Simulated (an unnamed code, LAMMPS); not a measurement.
# A frame of liquid Zn38Se23S15 from 2200 K, run at 600 K (76 atoms): a short ab initio trajectory

Wanted: a short trajectory of a frame of liquid Zn38Se23S15 from 2200 K, run at 600 K (76 atoms) with its pair distributions.

Method: Kohn-Sham DFT, PBE, PAW (set soft_2, large core), plane waves, in the unnamed code.

This is a report of a sequence of runs, with most program output left out.

**1. Set-up**

The cell holds 76 atoms: 38 Zn, 23 Se and 15 S. Cell: a = 11.922 Å, b = 11.922 Å, c = 11.922 Å, α = 90.0°, β = 90.0°, γ = 90.0°. 76 atoms (38 Zn, 23 Se, 15 S) placed at random at 4.69 g/cm³, melted at 2500 K for 10 ps at fixed volume with the Stillinger-Weber II-VI potential (Zhou et al., Phys. Rev. B 88, 085309 (2013)). Snapshot at the end of a hold of 5 ps at 2200 K and fixed volume.

Before any run, some limits are plain. The starting topology of bonds comes from the classical model, and needn't be the one that DFT or experiment would give. The cell was made at 2200 K but the dynamics is set to 600 K: the trajectory isn't one at 2200 K. Only the Γ point is sampled, in a cell whose shortest periodic width is 12 Å.

**2. Making the structure**

A classical potential supplies the starting structure, since it reaches far longer times than DFT.

This step: classical MD, Stillinger-Weber II-VI potential (Zhou et al., Phys. Rev. B 88, 085309 (2013)) (LAMMPS 22 Jul 2025 - Update 4).

The input, in.lmp:

```
# melt-quench of Zn38Se23S15
units metal
atom_style atomic
boundary p p p
region box block 0 11.9218 0 11.9218 0 11.9218
create_box 3 box
mass 1 65.3800   # Zn
mass 2 78.9710   # Se
mass 3 32.0600   # S
create_atoms 1 random 38 259206 NULL overlap 2.03 maxtry 2000
create_atoms 2 random 23 259213 NULL overlap 2.03 maxtry 2000
create_atoms 3 random 15 259220 NULL overlap 2.03 maxtry 2000
pair_style sw
pair_coeff * * CdTeZnSeHgS0.sw Zn Se S
neigh_modify delay 0 every 1 check yes
thermo_style custom step time temp pe press density
thermo_modify norm yes
timestep 0.001
thermo 100
min_style cg
minimize 1e-4 1e-4 200 2000
reset_timestep 0
velocity all create 2500 259207 mom yes dist gaussian
fix lim all nve/limit 0.05
fix lan all langevin 2500 2500 0.1 259208 zero yes
thermo 500
run 1000 post no
unfix lim
unfix lan
thermo 1666
fix md all nvt temp 2500 2500 0.1
run 10000 post no
unfix md
thermo 1000
fix md all nvt temp 2500 2200 0.1
run 3000 post no
unfix md
compute msd all msd com yes
thermo 1250
fix md all nvt temp 2200 2200 0.1
run 5000 post no
print "== T2200: mean square displacement over the hold $(c_msd[4]:%.2f) A^2"
unfix md
uncompute msd
write_dump all custom T2200.dump id type xs ys zs modify sort id
```

Started as:

```sh
$ lmp -in in.lmp -log none -nocite
```

**3. Single point at the start**

The forces at the start show how far the geometry lies from a minimum of this functional.

The input, input.yaml:

```yaml
crystal:
  lattice:
    - [11.9218, 0.0, 0.0]
    - [0.0, 11.9218, 0.0]
    - [0.0, 0.0, 11.9218]
  atoms:
    - { symbol: Zn, position: [0.79417, 0.0236, 0.03202] }
    - { symbol: Zn, position: [0.40996, 0.11497, 0.06768] }
    - { symbol: Zn, position: [0.81218, 0.16015, 0.45172] }
    - { symbol: Zn, position: [0.06683, 0.87867, 0.84035] }
    - { symbol: Zn, position: [0.10314, 0.08669, 0.96882] }
    - { symbol: Zn, position: [0.57999, 0.86226, 0.22942] }
    - { symbol: Zn, position: [0.23177, 0.7483, 0.40776] }
    - { symbol: Zn, position: [0.30932, 0.53761, 0.25443] }
[... 64 atom lines left out ...]
    - { symbol: S, position: [0.86428, 0.43387, 0.0538] }
    - { symbol: S, position: [0.91342, 0.0326, 0.33875] }
    - { symbol: S, position: [0.54362, 0.07305, 0.30546] }
    - { symbol: S, position: [0.6144, 0.54049, 0.5451] }
kpoints:
  mp_grid: { grid: [1, 1, 1] }
hamiltonian:
  xc: pbe
  pseudopotentials: { kind: paw, core: large }
scf:
  occupations: { method: gaussian, width: 0.05 }
output:
  forces: true
```

Started as:

```sh
$ dft run input.yaml --threads 4 --pin off --max-ram 8192MiB --backend cpu --events-out ev --progress --plain --runs-dir out
```

Elapsed: 29 s, on 4 threads of Intel Xeon Platinum 8259CL at 2.50GHz (Skylake/Cascade Lake), shared host; peak memory 2.3 GiB; 95 s of CPU time.

The program notes that potentials were chosen by core size.

Read from the output:

- free energy: -198957.4740 eV
- free energy per atom: -2617.8615 eV/atom
- SCF cycles: 15
- r.m.s. force component: 0.6551 eV/Å
- longest force: 1.901 eV/Å
- Fermi energy: 6.098 eV

The r.m.s. force component of 0.66 eV/Å sets the starting point.

Length of the force by element:

```
element  coordination  atoms  mean length of the force (eV/Å)  spread  least  most
      S           all     15                             1.26   0.426  0.586  1.90
     Se           all     23                             1.18   0.348  0.545  1.82
     Zn           all     38                             0.91   0.350  0.148  1.87
```

**4. Dynamics started at 600 K**

A Nosé–Hoover thermostat steers the temperature while disturbing the dynamics little. The time step is 2.0 fs.

input.yaml: that of step 3 with these lines changed.

```diff
@@ -16 +16,8 @@
   forces: true
+md:
+  timestep: 2.0
+  n_steps: 100
+  ensemble: nvt_nose_hoover
+  temperature: 600
+  initial_velocities: maxwell_boltzmann
+  seed: 7030
```

Elapsed: 19 min, on 4 threads; peak memory 2.5 GiB; 72 min of CPU time.

The program notes that it switched symmetry off.

The trajectory, sampled:

```
time (fs)  T (K)  potential (meV/atom)  conserved (meV/atom)
      0.0    600                   0.0                  0.00
     14.0    714                 -14.6                 -0.01
     26.0    921                 -41.8                 -0.05
     40.0   1108                 -69.5                 -0.07
     54.0   1194                 -89.2                 -0.07
     66.0   1245                -106.8                 -0.09
     80.0   1294                -126.3                 -0.11
     94.0   1326                -142.6                 -0.09
    106.0   1355                -157.7                 -0.11
    120.0   1309                -167.1                 -0.14
    134.0   1162                -163.5                 -0.09
    146.0   1156                -174.9                 -0.14
    160.0   1124                -185.1                 -0.18
    174.0   1012                -183.9                 -0.12
    186.0   1052                -199.7                 -0.17
    200.0   1069                -215.0                 -0.17
```

Mean square displacement from the first frame to the last: Zn 0.68 Å², Se 0.62 Å², S 0.70 Å².

Mean square displacement against time lag:

```
time lag (fs)   S (Å²)  Se (Å²)  Zn (Å²)
          2.0   4.2e-4   1.4e-4   1.6e-4
          6.0  0.00375  0.00127  0.00140
         10.0   0.0103  0.00353  0.00390
         14.0   0.0200  0.00694  0.00763
         18.0   0.0325   0.0115   0.0126
         22.0   0.0474   0.0171   0.0187
         26.0   0.0644   0.0238   0.0260
         30.0   0.0830   0.0316   0.0343
         34.0    0.103   0.0404   0.0436
         38.0    0.123   0.0501   0.0538
         42.0    0.144   0.0606   0.0649
         46.0    0.165   0.0720   0.0768
         50.0    0.185   0.0841   0.0894
         54.0    0.205   0.0969    0.103
         58.0    0.224    0.110    0.116
         62.0    0.243    0.124    0.130
         66.0    0.260    0.139    0.145
         70.0    0.277    0.153    0.160
         74.0    0.294    0.169    0.175
         78.0    0.310    0.184    0.191
         82.0    0.326    0.199    0.206
         86.0    0.341    0.215    0.222
         90.0    0.357    0.231    0.238
         94.0    0.372    0.247    0.254
        100.0    0.396    0.271    0.278
```

Over the second half of 200 fs the temperature averages 1163 K, falling from about 1339 to 1055 K (means over the first and last quarter of that half). The conserved energy stays within 0.19 meV/atom, peak to peak. From first frame to last S has the largest mean square displacement, 0.70 Å² at the end; the farthest move is 1.67 Å. The mean temperature of 1163 K lies well off the 600 K of the input, so the thermostat hasn't yet brought the run to equilibrium. The run spans 0.20 ps, too short for its means to be equilibrium values.

**5. Structure statistics late in the run**

The g(r) is a mean over the second half; what follows it is taken at the last frame.

Bonds before and after, by the cutoffs listed below:

```
pair  bonds before  bonds after  mean before (Å)  mean after (Å)  spread before (Å)  spread after (Å)
Zn-S            55           54            2.569           2.422              0.182             0.174
Se-S             1            1            2.535           2.523              0.000             0.000
```

Density 4.69 g/cm³, 22.30 Å³ an atom.

Mean of 14 frames. Pair distribution functions g(r), in bins of 0.2 Å:

```
r (Å)  total  Zn-Zn  Zn-Se  Zn-S  Se-Se  Se-S   S-S
 1.90   0.01   0.00   0.00  0.07   0.00  0.00  0.00
 2.10   0.39   0.06   0.22  1.50   0.00  0.09  0.00
 2.30   1.88   0.13   2.98  4.68   0.00  0.11  0.00
 2.50   1.80   0.20   3.71  3.08   0.11  0.07  0.00
 2.70   0.91   0.34   1.95  1.05   0.10  0.13  0.00
 2.90   0.58   0.58   0.86  0.69   0.17  0.13  0.14
 3.10   0.73   0.95   0.79  0.55   0.50  0.41  1.15
 3.30   1.01   1.69   0.74  0.49   0.82  1.18  1.27
 3.50   1.10   1.50   0.52  0.74   1.90  1.40  2.18
 3.70   1.21   1.59   0.67  0.83   1.62  1.73  2.17
 3.90   1.18   1.36   0.75  0.71   1.73  1.89  2.25
 4.10   1.21   1.18   0.77  0.78   2.02  2.04  2.46
 4.30   1.10   1.11   0.86  0.79   1.77  1.17  2.77
 4.50   0.93   0.97   0.84  0.89   1.58  0.78  0.49
 4.70   0.89   0.98   0.75  1.06   1.02  0.86  0.29
 4.90   0.82   0.85   0.77  0.97   0.63  0.88  0.50
 5.10   0.98   0.99   1.00  1.27   0.79  0.68  0.56
 5.30   1.00   0.92   1.32  1.10   0.65  0.67  0.35
 5.50   1.00   0.96   1.25  1.19   0.37  0.82  0.51
 5.70   1.02   1.04   1.23  1.17   0.32  0.97  0.42
 5.90   1.06   0.81   1.31  1.33   0.62  0.92  0.58
```

Bonds by pair of elements; cutoffs follow the first minimum of g(r), held within bounds set by covalent radii, and pairs that aren't listed don't count as bonded:

```
pair A-B  cutoff (Å)  bonds  mean length (Å)  spread (Å)  shortest (Å)  B about A  A about B
   Zn-Se        3.02     83             2.56       0.192          2.19       2.18       3.61
    Zn-S        3.02     54             2.42       0.174          2.14       1.42        3.6
    Se-S        2.54      1             2.52           0          2.52      0.043      0.067
```

The cutoff for Zn-Se falls short of the minimum of g(r), so counts run low and odd coordinations can be artefacts.

How many atoms have how many bonded neighbours:

```
element  mean  2   3   4  5  6
      S  3.67  1   4   9  1  0
     Se  3.65  1  11   7  3  1
     Zn  3.60  3  12  20  3  0
```

Bond angles (no mean is given where the spread exceeds 20°):

```
   angle  count  mean (°)  spread (°)
Zn-Se-Zn    119         -           -
 S-Zn-Se     79         -           -
Se-Zn-Se     76         -           -
 Zn-S-Zn     74         -           -
  S-Zn-S     34         -           -
```

Bond length by coordination (bonds to H left out):

```
element  coordination  atoms  mean bond length (Å)
      S             2      1                  2.32
      S             3      4                  2.35
      S             4      9                  2.43
      S             5      1                  2.56
     Se             2      1                  2.47
     Se             3     11                  2.50
     Se             4      7                  2.58
     Se             5      3                  2.62
     Se             6      1                  2.66
     Zn             2      3                  2.30
     Zn             3     12                  2.42
     Zn             4     20                  2.54
     Zn             5      3                  2.60
```

Rings of the network by King's shortest-path rule, up to 12 atoms, one path for each pair of neighbours; H, halogens, alkali and alkaline-earth atoms are left out, and the last column divides by all other atoms, bonded or not:

```
ring size (atoms)  rings  per network atom
                4     26             0.342
                6     53             0.697
                7      4             0.053
                8     54             0.711
                9      3             0.039
               10     14             0.184
               11      1             0.013
               12      1             0.013
```

Rings of 8 atoms are the most common (35 % of those counted); sizes run from 4 to 12, where the search stops.

**6. Single point at the last frame**

The last frame is solved once more, with the analyses that the dynamics left out.

The input, input.yaml:

```yaml
crystal:
  lattice:
    - [11.9218, 0.0, 0.0]
    - [0.0, 11.9218, 0.0]
    - [0.0, 0.0, 11.9218]
  atoms:
    - { symbol: Zn, position: [0.83418, 0.08677, 0.01638] }
    - { symbol: Zn, position: [0.4011, 0.12815, 0.10039] }
    - { symbol: Zn, position: [0.72424, 0.12909, 0.35552] }
    - { symbol: Zn, position: [0.06976, 0.84935, 0.7866] }
    - { symbol: Zn, position: [0.18656, 0.07112, 0.00799] }
    - { symbol: Zn, position: [0.62237, 0.8296, 0.20581] }
    - { symbol: Zn, position: [0.17852, 0.75242, 0.41826] }
    - { symbol: Zn, position: [0.31319, 0.53362, 0.25101] }
[... 64 atom lines left out ...]
    - { symbol: S, position: [0.83407, 0.49852, 0.11131] }
    - { symbol: S, position: [0.97803, 0.05521, 0.37232] }
    - { symbol: S, position: [0.50201, 0.05287, 0.25494] }
    - { symbol: S, position: [0.64529, 0.57401, 0.57106] }
kpoints:
  mp_grid: { grid: [1, 1, 1] }
hamiltonian:
  xc: pbe
  pseudopotentials: { kind: paw, core: large }
scf:
  occupations: { method: gaussian, width: 0.05 }
output:
  forces: true
  stress: true
  populations: true
  dos:
    method: { smearing: { sigma: 0.15 } }
    de: 0.1
    projected: { site_lists: { S: [S], Se: [Se], Zn: [Zn] } }
  eigenvalues: true
  write_density: true
  write_potential: true
  volumetric_format: npy
```

Wall time 38 s (4 threads); peak memory 2.4 GiB; 2.4 min of CPU time.

Numbers from this run:

```
free energy                                      : -198973.8114 eV
free energy per atom                             : -2618.0765 eV/atom
SCF cycles                                       : 16
pressure                                         : 1.831 GPa
r.m.s. force component                           : 0.63 eV/Å
longest force                                    : 2.531 eV/Å
Fermi energy                                     : 6.265 eV
gap (highest filled to lowest empty level) : 0.2775 eV
spilling of the projection                       : 0.01217
```

Length of the force by element:

```
element  coordination  atoms  mean length of the force (eV/Å)  spread  least  most
      S           all     15                             1.15   0.500  0.392  2.19
     Se           all     23                             1.03   0.535  0.264  2.53
     Zn           all     38                            0.876   0.429  0.129  2.52
```

(Continued in part 2 of 2.)

[Logs are printed without paths, hosts, clocks, repeated set-up lines and the standing remarks that a program may print on its own settings, such as how far it seeks lower states.]

[Hosts, paths, dates, database ids (printed as entryN), source tags and the programs' standing remarks are cut or masked in the printed files.]
